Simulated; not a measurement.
# LiMnPO4: paramagnetic NMR shifts

How far does Mn shift the 7Li, 31P and 17O resonances of LiMnPO4 at 298 K?

Method: DFT, PBEsol+U, plane-wave PAW, default files (PAW set soft_2), collinear spin, scalar-relativistic.

## 1. Starting point

The structure is cubic, space group P2_13 (No. 198). Conventional cell: a = 7.268 Å, b = 7.268 Å, c = 7.268 Å, α = 90.00°, β = 90.00°, γ = 90.00°. Nearest to Mn lie 3 O at 2.04 Å. P has 4 O at 1.51 to 1.57 Å nearest. O has 1 P at 1.57 Å and 1 Li at 2.00 Å and 1 Mn at 2.04 Å nearest. Nearest to O lie 1 P at 1.51 Å and 1 Li at 1.85 Å. Nearest to Li lie 4 O at 1.85 to 2.00 Å. Farther neighbours and most contacts between anions are not listed.

The cell is a computed entry of the Materials Project; it need not be the form that is stable at ambient conditions. The atoms were relaxed beforehand at this level of theory at fixed cell, with all moments parallel.

## 2. The ferromagnetic state

The hyperfine field is read from the state with all Mn moments parallel, which stands for the saturated paramagnet. A Hubbard U holds the open shell closer to the ion than the plain functional does, which changes how much spin reaches the ligands.

File input.yaml:

```yaml
crystal:
  lattice:
    - [7.2678936667, 0.0, 0.0]
    - [0.0, 7.2678936667, 0.0]
    - [0.0, 0.0, 7.2678936667]
  atoms:
    - { symbol: Mn, position: [0.7444670863, 0.2444670863, 0.2555329137], spin: 5.0 }
    - { symbol: Mn, position: [0.7555329137, 0.7555329137, 0.7555329137], spin: 5.0 }
    - { symbol: Mn, position: [0.2444670863, 0.2555329137, 0.7444670863], spin: 5.0 }
    - { symbol: Mn, position: [0.2555329137, 0.7444670863, 0.2444670863], spin: 5.0 }
    - { symbol: P, position: [0.5306389214, 0.4693610786, 0.9693610786] }
    - { symbol: P, position: [0.4693610786, 0.9693610786, 0.5306389214] }
    - { symbol: P, position: [0.9693610786, 0.5306389214, 0.4693610786] }
    - { symbol: P, position: [0.0306389214, 0.0306389214, 0.0306389214] }
    - { symbol: O, position: [0.0225858172, 0.1047263666, 0.8280503283] }
    - { symbol: O, position: [0.8493862994, 0.6506137006, 0.3493862994] }
    - { symbol: O, position: [0.8280503283, 0.0225858172, 0.1047263666] }
    - { symbol: O, position: [0.8952736334, 0.3280503283, 0.4774141828] }
    - { symbol: O, position: [0.6047263666, 0.6719496717, 0.9774141828] }
    - { symbol: O, position: [0.6719496717, 0.9774141828, 0.6047263666] }
    - { symbol: O, position: [0.6506137006, 0.3493862994, 0.8493862994] }
    - { symbol: O, position: [0.4774141828, 0.8952736334, 0.3280503283] }
    - { symbol: O, position: [0.5225858172, 0.3952736334, 0.1719496717] }
    - { symbol: O, position: [0.3493862994, 0.8493862994, 0.6506137006] }
    - { symbol: O, position: [0.3280503283, 0.4774141828, 0.8952736334] }
    - { symbol: O, position: [0.3952736334, 0.1719496717, 0.5225858172] }
    - { symbol: O, position: [0.1047263666, 0.8280503283, 0.0225858172] }
    - { symbol: O, position: [0.1719496717, 0.5225858172, 0.3952736334] }
    - { symbol: O, position: [0.1506137006, 0.1506137006, 0.1506137006] }
    - { symbol: O, position: [0.9774141828, 0.6047263666, 0.6719496717] }
    - { symbol: Li, position: [0.7976957027, 0.2023042973, 0.7023042973] }
    - { symbol: Li, position: [0.7023042973, 0.7976957027, 0.2023042973] }
    - { symbol: Li, position: [0.2976957027, 0.2976957027, 0.2976957027] }
    - { symbol: Li, position: [0.2023042973, 0.7023042973, 0.7976957027] }
magnetization:
  spin_polarized: true
kpoints:
  mp_grid: { grid: [3, 3, 3] }
scf:
  lower_state_search: "off"
  occupations: { method: fermi_dirac, width: 0.02 }
hamiltonian:
  xc: pbesol
  hubbard: [{ species: Mn, l: d, u_eff: 3.9 }]
output:
  efg:
    contact_densities: true
    quadrupole_moments_barn: { Mn: 0.33, O: -0.02558, Li: -0.0401 }
  forces: false
  write_density: true
  write_potential: true
  elf: true
  volumetric_format: npy
```

Started as:

```sh
$ dft run input.yaml --threads 4 --pin off --max-ram 16384MiB --backend cpu --events-out ev --progress --plain --runs-dir out
```

Numbers of over 12 decimals in the logs are rounded to 6 here.

What it wrote:

```text
[a pick of lines, long numbers rounded; other set-up, energy and force rows are left out]
Functional definition: PBEsol
Crystal: 28 atoms, lattice volume = 383.907 Å³
Basis set: ecut = 420 eV, 7497 PW (Γ)
Symmetry: 12 space group operations
Magnetic group: BNS 198.9 (UNI 1511), of the structure as read, at distance tolerance 7.3e-5 Å
k-points: 4 of 27 (time reversal used)
Functional: x = pbesol(κ = 0.804, μ = 0.123457), c = pbesol(β = 0.046)
SCF iter   1: F=—  HF=-28261.267885 eV  |F-HF|=—  |Δ(HF+E_count)|=         —  Δρ=2.65e-1 (↑9.06e-2 ↓2.65e-1)  dr2=5.32e2  dr2_m=3.38e1  M=8.275 μB ∫|m|=10.696 μB  β_m=0.30  ethr=3.10e-3  ⟨swp⟩=7.0  Hψ=4767  notcnv=0  defer=29
preconditioner: auto → Kerker (q_TF=auto, 2.422 Å⁻¹)  [metal: Δε(μ)=0.021 eV  Ē_g=13.781 eV  σ=0.020 eV  W_gap=0.25  n_scr=80 (ndim 8)  ℏωp=23.1 eV  f_vac=0.074  D(μ)=55.95/eV (n_scr^D=894)]
SCF iter   2: F=—  HF=-28242.067298 eV  |F-HF|=—  |Δ(HF+E_count)|=    1.92e1  Δρ=5.46e-2 (↑5.46e-2 ↓4.99e-2)  dr2=3.31e1  dr2_m=2.72e-1  M=20.000 μB ∫|m|=20.026 μB  β_m=0.30  ethr=3.10e-3  ⟨swp⟩=5.1  Hψ=2591  notcnv=0  defer=178
preconditioner: auto → Resta (q_TF=auto, 2.422 Å⁻¹)  ε∞=3.4  [insulator: Δε(μ)=3.535 eV  Ē_g=14.859 eV  σ=0.020 eV  W_gap=1.00  n_scr=80 (ndim 8)  ℏωp=23.1 eV  f_vac=0.070  D(μ)=0.00/eV (n_scr^D=0)  ε∞_Penn≈3.4]
SCF iter   3: F=—  HF=-28234.950349 eV  |F-HF|=—  |Δ(HF+E_count)|=    7.12e0  Δρ=2.76e-2 (↑2.70e-2 ↓2.76e-2)  dr2=9.10e0  dr2_m=1.42e-1  M=20.000 μB ∫|m|=20.026 μB  β_m=0.30  ethr=3.10e-3  ⟨swp⟩=3.0  Hψ=2157  notcnv=0  defer=182
SCF iter   4: F=—  HF=-28233.594172 eV  |F-HF|=—  |Δ(HF+E_count)|=    1.36e0  Δρ=1.69e-2 (↑1.47e-2 ↓1.69e-2)  dr2=2.73e0  dr2_m=1.12e-1  M=20.000 μB ∫|m|=20.030 μB  β_m=0.46  ethr=3.10e-3  ⟨swp⟩=3.2  Hψ=1875  notcnv=0  defer=182
SCF iter   5: F=—  HF=-28233.778975 eV  |F-HF|=—  |Δ(HF+E_count)|=   1.85e-1  Δρ=6.98e-3 (↑5.89e-3 ↓6.98e-3)  dr2=4.70e-1  dr2_m=2.01e-2  M=20.000 μB ∫|m|=20.052 μB  β_m=0.64  ethr=1.45e-3  ⟨swp⟩=3.5  Hψ=1861  notcnv=0  defer=182
SCF iter   6: F=—  HF=-28233.942246 eV  |F-HF|=—  |Δ(HF+E_count)|=   1.63e-1  Δρ=1.43e-3 (↑1.43e-3 ↓1.03e-3)  dr2=3.24e-2  dr2_m=9.22e-4  M=20.000 μB ∫|m|=20.079 μB  β_m=0.82  ethr=2.50e-4  ⟨swp⟩=3.2  Hψ=1929  notcnv=0  defer=182
SCF iter   7: F=—  HF=-28233.964693 eV  |F-HF|=—  |Δ(HF+E_count)|=   2.24e-2  Δρ=6.56e-4 (↑6.56e-4 ↓3.99e-4)  dr2=4.91e-3  dr2_m=1.15e-4  M=20.000 μB ∫|m|=20.081 μB  β_m=0.91  ethr=1.73e-5  ⟨swp⟩=4.1  Hψ=1777  notcnv=0  defer=182
SCF iter   8: F=—  HF=-28233.971006 eV  |F-HF|=—  |Δ(HF+E_count)|=   6.31e-3  Δρ=5.31e-4 (↑5.31e-4 ↓3.13e-4)  dr2=1.94e-3  dr2_m=1.25e-4  M=20.000 μB ∫|m|=20.082 μB  β_m=0.81  ethr=2.61e-6  ⟨swp⟩=2.8  Hψ=1909  notcnv=0  defer=182
SCF iter   9: F=—  HF=-28233.972539 eV  |F-HF|=—  |Δ(HF+E_count)|=   1.53e-3  Δρ=1.25e-4 (↑1.17e-4 ↓1.25e-4)  dr2=2.08e-4  dr2_m=2.89e-6  M=20.000 μB ∫|m|=20.082 μB  β_m=0.84  ethr=1.03e-6  ⟨swp⟩=3.0  Hψ=1849  notcnv=0  defer=182
SCF iter  10: F=—  HF=-28233.972874 eV  |F-HF|=—  |Δ(HF+E_count)|=   3.35e-4  Δρ=8.55e-5 (↑8.55e-5 ↓7.96e-5)  dr2=8.36e-5  dr2_m=1.58e-7  M=20.000 μB ∫|m|=20.082 μB  β_m=0.73  ethr=1.11e-7  ⟨swp⟩=2.9  Hψ=1665  notcnv=0  defer=182
SCF iter  11: F=—  HF=-28233.971932 eV  |F-HF|=—  |Δ(HF+E_count)|=   9.42e-4  Δρ=1.92e-5 (↑1.92e-5 ↓1.69e-5)  dr2=6.06e-6  dr2_m=6.80e-8  M=20.000 μB ∫|m|=20.082 μB  β_m=0.87  ethr=4.45e-8  ⟨swp⟩=2.1  Hψ=1496  notcnv=0  defer=182
SCF iter  12: F=—  HF=-28233.971956 eV  |F-HF|=—  |Δ(HF+E_count)|=   2.42e-5  Δρ=5.79e-6 (↑5.79e-6 ↓3.19e-6)  dr2=2.71e-7  dr2_m=2.47e-8  M=20.000 μB ∫|m|=20.082 μB  β_m=0.93  ethr=3.22e-9  ⟨swp⟩=3.0  Hψ=1412  notcnv=0  defer=182
SCF iter  13: F=-28233.971957 eV  HF=-28233.971957 eV  |F-HF|=3.45e-9  |Δ(HF+E_count)|=   1.01e-6  Δρ=2.09e-6 (↑2.09e-6 ↓9.62e-7)  dr2=2.39e-8  dr2_m=1.80e-9  M=20.000 μB ∫|m|=20.082 μB  ethr=5.32e-11  ⟨swp⟩=15.0  Hψ=5585  notcnv=0
SCF 1 converged in 13 iterations: F = -28233.971957 eV  dr2 = 2.39e-8
SCF converged after 13 iterations
Magnetization: 20.0000 μB (104.0000 up, 84.0000 down)
Absolute magnetization: 20.0856 μB (∫|ρ↑−ρ↓|, with the PAW one-centre terms)
Per-site moments (μB) at R_I (Å): [(4.078166, 0.842435), (4.078166, 0.842435), (4.078166, 0.842435), (4.078166, 0.842435), (0.00398647, 0.622993), (0.00398647, 0.622993), (0.00398647, 0.622993), (0.00398647, 0.622993), (0.016963, 0.647152), (0.011860, 0.622993), (0.016963, 0.647152), (0.016963, 0.647152), (0.016963, 0.647152), (0.016963, 0.647152), (0.011860, 0.622993), (0.016963, 0.647152), (0.016963, 0.647152), (0.011860, 0.622993), (0.016963, 0.647152), (0.016963, 0.647152), (0.016963, 0.647152), (0.016963, 0.647152), (0.011860, 0.622993), (0.016963, 0.647152), (0.000335854, 0.763753), (0.000335854, 0.763753), (0.000335854, 0.763753), (0.000335854, 0.763753)]
Free energy (F): -28233.971957 eV
Fermi energy:    4.862777 eV
--- PAW observables at the nuclei: V_zz in 10²¹ V/m², potentials from the cell's mean, atoms counted from 1 ---
  atom   1  Mn V_zz =   +13.332058   η = 0.0000   by run symmetry: allowed   C_q = +106.3814 MHz
            electrostatic potential = -3023.004076 V   contact ρ = 87576.676070 e/Å³   contact ρ_s (e/Å³): all electrons -2.220641, valence +7.619301
[...]
electrostatic potential = -619.344536 V   contact ρ = 2143.026497 e/Å³   contact ρ_s (e/Å³): all electrons +0.060968, valence +0.085619
  atom  11  O  V_zz =    +8.470827   η = 0.5446   by run symmetry: allowed   C_q = -5.2394 MHz
            electrostatic potential = -618.498572 V   contact ρ = 2142.419998 e/Å³   contact ρ_s (e/Å³): all electrons +0.204207, valence +0.235802
  atom  12  O  V_zz =    +8.470827   η = 0.5446   by run symmetry: allowed   C_q = -5.2394 MHz
            electrostatic potential = -618.498572 V   contact ρ = 2142.419998 e/Å³   contact ρ_s (e/Å³): all electrons +0.204207, valence +0.235802
  atom  13  O  V_zz =    +8.470827   η = 0.5446   by run symmetry: allowed   C_q = -5.2394 MHz
            electrostatic potential = -618.498572 V   contact ρ = 2142.419998 e/Å³   contact ρ_s (e/Å³): all electrons +0.204207, valence +0.235802
  atom  14  O  V_zz =    +8.470827   η = 0.5446   by run symmetry: allowed   C_q = -5.2394 MHz
            electrostatic potential = -618.498572 V   contact ρ = 2142.419998 e/Å³   contact ρ_s (e/Å³): all electrons +0.204207, valence +0.235802
  atom  15  O  V_zz =    +7.431809   η = 0.0000   by run symmetry: allowed   C_q = -4.5967 MHz
            electrostatic potential = -619.344536 V   contact ρ = 2143.026497 e/Å³   contact ρ_s (e/Å³): all electrons +0.060968, valence +0.085619
  atom  16  O  V_zz =    +8.470827   η = 0.5446   by run symmetry: allowed   C_q = -5.2394 MHz
            electrostatic potential = -618.498572 V   contact ρ = 2142.419998 e/Å³   contact ρ_s (e/Å³): all electrons +0.204207, valence +0.235802
  atom  17  O  V_zz =    +8.470827   η = 0.5446   by run symmetry: allowed   C_q = -5.2394 MHz
            electrostatic potential = -618.498572 V   contact ρ = 2142.419998 e/Å³   contact ρ_s (e/Å³): all electrons +0.204207, valence +0.235802
  atom  18  O  V_zz =    +7.431809   η = 0.0000   by run symmetry: allowed   C_q = -4.5967 MHz
            electrostatic potential = -619.344536 V   contact ρ = 2143.026497 e/Å³   contact ρ_s (e/Å³): all electrons +0.060968, valence +0.085619
  atom  19  O  V_zz =    +8.470827   η = 0.5446   by run symmetry: allowed   C_q = -5.2394 MHz
            electrostatic potential = -618.498572 V   contact ρ = 2142.419998 e/Å³   contact ρ_s (e/Å³): all electrons +0.204207, valence +0.235802
  atom  20  O  V_zz =    +8.470827   η = 0.5446   by run symmetry: allowed   C_q = -5.2394 MHz
            electrostatic potential = -618.498572 V   contact ρ = 2142.419998 e/Å³   contact ρ_s (e/Å³): all electrons +0.204207, valence +0.235802
  atom  21  O  V_zz =    +8.470827   η = 0.5446   by run symmetry: allowed   C_q = -5.2394 MHz
            electrostatic potential = -618.498572 V   contact ρ = 2142.419998 e/Å³   contact ρ_s (e/Å³): all electrons +0.204207, valence +0.235802
  atom  22  O  V_zz =    +8.470827   η = 0.5446   by run symmetry: allowed   C_q = -5.2394 MHz
            electrostatic potential = -618.498572 V   contact ρ = 2142.419998 e/Å³   contact ρ_s (e/Å³): all electrons +0.204207, valence +0.235802
  atom  23  O  V_zz =    +7.431809   η = 0.0000   by run symmetry: allowed   C_q = -4.5967 MHz
            electrostatic potential = -619.344536 V   contact ρ = 2143.026497 e/Å³   contact ρ_s (e/Å³): all electrons +0.060968, valence +0.085619
  atom  24  O  V_zz =    +8.470827   η = 0.5446   by run symmetry: allowed   C_q = -5.2394 MHz
            electrostatic potential = -618.498572 V   contact ρ = 2142.419998 e/Å³   contact ρ_s (e/Å³): all electrons +0.204207, valence +0.235802
  atom  25  Li V_zz =    -0.085811   η = 0.0000   by run symmetry: allowed   C_q = +0.0832 MHz
            electrostatic potential = -167.510962 V   contact ρ = 93.015672 e/Å³   contact ρ_s (e/Å³): all electrons +0.000992, valence +0.001022
  atom  26  Li V_zz =    -0.085811   η = 0.0000   by run symmetry: allowed   C_q = +0.0832 MHz
            electrostatic potential = -167.510962 V   contact ρ = 93.015672 e/Å³   contact ρ_s (e/Å³): all electrons +0.000992, valence +0.001022
  atom  27  Li V_zz =    -0.085811   η = 0.0000   by run symmetry: allowed   C_q = +0.0832 MHz
            electrostatic potential = -167.510962 V   contact ρ = 93.015672 e/Å³   contact ρ_s (e/Å³): all electrons +0.000992, valence +0.001022
  atom  28  Li V_zz =    -0.085811   η = 0.0000   by run symmetry: allowed   C_q = +0.0832 MHz
            electrostatic potential = -167.510962 V   contact ρ = 93.015672 e/Å³   contact ρ_s (e/Å³): all electrons +0.000992, valence +0.001022
--- Band table (eV; the first three rows and the last of 8) ---
  k-point 0 ↑: bands = ["-76.9600", "-76.9600", "-76.9600", "-76.9600", "-46.0252", "-46.0252", "-46.0252", "-46.0252", "-45.7377", "-45.7377", "-45.7377", "-45.7377", "-45.7377", "-45.7377", "-45.7377", "-45.7377", "-38.5681", "-38.5681", "-38.5681", "-38.5680", "-16.9764", "-16.8662", "-16.8662", "-16.8662", "-14.5783", "-14.5783", "-14.5783", "-14.5028", "-14.5028", "-14.5028", "-14.4922", "-14.4922", "-14.0970",  [...]
  k-point 1 ↑: bands = ["-76.9600", "-76.9600", "-76.9600", "-76.9600", "-46.0252", "-46.0252", "-46.0252", "-46.0252", "-45.7377", "-45.7377", "-45.7377", "-45.7377", "-45.7377", "-45.7377", "-45.7377", "-45.7377", "-38.5681", "-38.5681", "-38.5680", "-38.5680", "-16.9508", "-16.8977", "-16.8653", "-16.8634", "-14.5821", "-14.5732", "-14.5417", "-14.5283", "-14.5248", "-14.4979", "-14.4885", "-14.4876", "-14.1103",  [...]
  k-point 2 ↑: bands = ["-76.9600", "-76.9600", "-76.9600", "-76.9600", "-46.0252", "-46.0252", "-46.0252", "-46.0252", "-45.7377", "-45.7377", "-45.7377", "-45.7377", "-45.7377", "-45.7377", "-45.7377", "-45.7377", "-38.5680", "-38.5680", "-38.5680", "-38.5680", "-16.9314", "-16.8975", "-16.8789", "-16.8703", "-14.5781", "-14.5733", "-14.5478", "-14.5403", "-14.5164", "-14.4952", "-14.4899", "-14.4835", "-14.1096",  [...]
  k-point 3 ↓: bands = ["-71.9844", "-71.9844", "-71.9844", "-71.9844", "-41.1542", "-41.1542", "-41.1542", "-41.1542", "-40.8359", "-40.8359", "-40.8358", "-40.8358", "-40.8358", "-40.8358", "-40.8358", "-40.8358", "-38.5675", "-38.5674", "-38.5674", "-38.5674", "-16.8594", "-16.8352", "-16.8247", "-16.8184", "-14.4971", "-14.4951", "-14.4779", "-14.4715", "-14.4123", "-14.4011", "-14.3967", "-14.3914", "-14.0665",  [...]
Occupation matrices written to <dir>
```

The job ended after 29 s (4 threads of Arm Neoverse V1, shared host; peak memory 1.4 GiB; 1.7 min of CPU time).

The cell holds 20.00 μB on 4 Mn, so S = 2.50. The contact field is B = (2μ₀/3) μB ρ_s, 7.769 T for 1 e/Å³, and A_iso = γB/(2πS) sums over all ions. The valence part leaves out the polarisation of the shells that the files keep in the core (H has none; for Li and Na most or all inner electrons count as valence):

```tsv
site	atom	atoms in cell	links to Mn	field (T)	valence part (T)	A_iso (MHz)
Li	25	4	3 Mn through links of 109° (3)	0.00771	0.00794	0.0510
P	5	4	3 Mn through links of 116° (3)	2.11	2.07	14.6
O(1)	9	12	bonded to 1 Mn at 2.04 Å	1.59	1.83	-3.66
O(2)	10	4	nearest Mn at 3.12 Å	0.474	0.665	-1.09
```

Spin density in the ac plane at fractional y = 0.023, with atoms of P and O within 0.2 Å of it.

Values in units of 1e-2 e/Å³, 11 rows by 16 columns, each cell a mean:
```
0.4 0.4 0.2 0.1 0.1 0.1 0.1 0.0 0.0 0.0 0.0 0.1 0.1 0.2 0.3 0.4
1.1 0.7 0.1 0.3 0.5 0.4 0.2 0.1 0.0 0.0 0.1 0.2 0.2 0.2 0.2 0.3
0.7 0.3 0.1 0.6 0.8 0.6 0.2 0.1 0.0 0.0 0.1 0.1 0.2 0.2 0.2 0.3
0.0 0.0 0.2 0.5 0.5 0.2 0.1 0.1 0.2 0.5 1.6 1.1 0.1 0.0 0.0 0.0
0.0 0.0 0.1 0.1 0.1 0.1 0.2 0.3 0.5 0.4 1.1 2.1 0.4 0.0 0.0 0.0
0.0 0.0 0.0 0.0 0.0 0.2 0.5 0.5 0.6 0.4 0.3 0.4 0.2 0.0 0.0 0.0
0.0 0.0 0.1 0.1 0.1 0.1 0.2 0.4 0.3 0.3 0.4 0.5 0.5 0.3 0.1 0.0
0.0 0.0 0.1 0.1 0.1 0.0 0.1 0.3 0.3 0.3 0.7 1.0 0.9 0.5 0.2 0.0
0.0 0.0 0.0 0.1 0.1 0.1 0.0 0.0 0.1 0.3 0.5 0.6 0.2 0.2 0.2 0.1
0.2 0.0 0.0 0.0 0.1 0.0 0.0 0.0 0.0 0.1 0.1 0.1 0.8 2.7 1.6 0.5
0.1 0.2 0.2 0.0 0.0 0.0 0.0 0.0 0.0 0.0 0.0 0.1 1.4 2.4 0.6 0.4
```
Columns run along a (7.3 Å), rows up along c (7.3 Å). Atoms in or near the plane, at fractional coordinates: P at (0.03, 0.03), O at (0.83, 0.10).

(Continued in part 2 of 2.)

[Logs are printed without paths, hosts, clocks, repeated set-up lines and the standing remarks that a program may print on its own settings, such as how far it seeks lower states.]

[Hosts, paths, dates, database ids (printed as entryN), source tags and the programs' standing remarks are cut or masked in the printed files.]
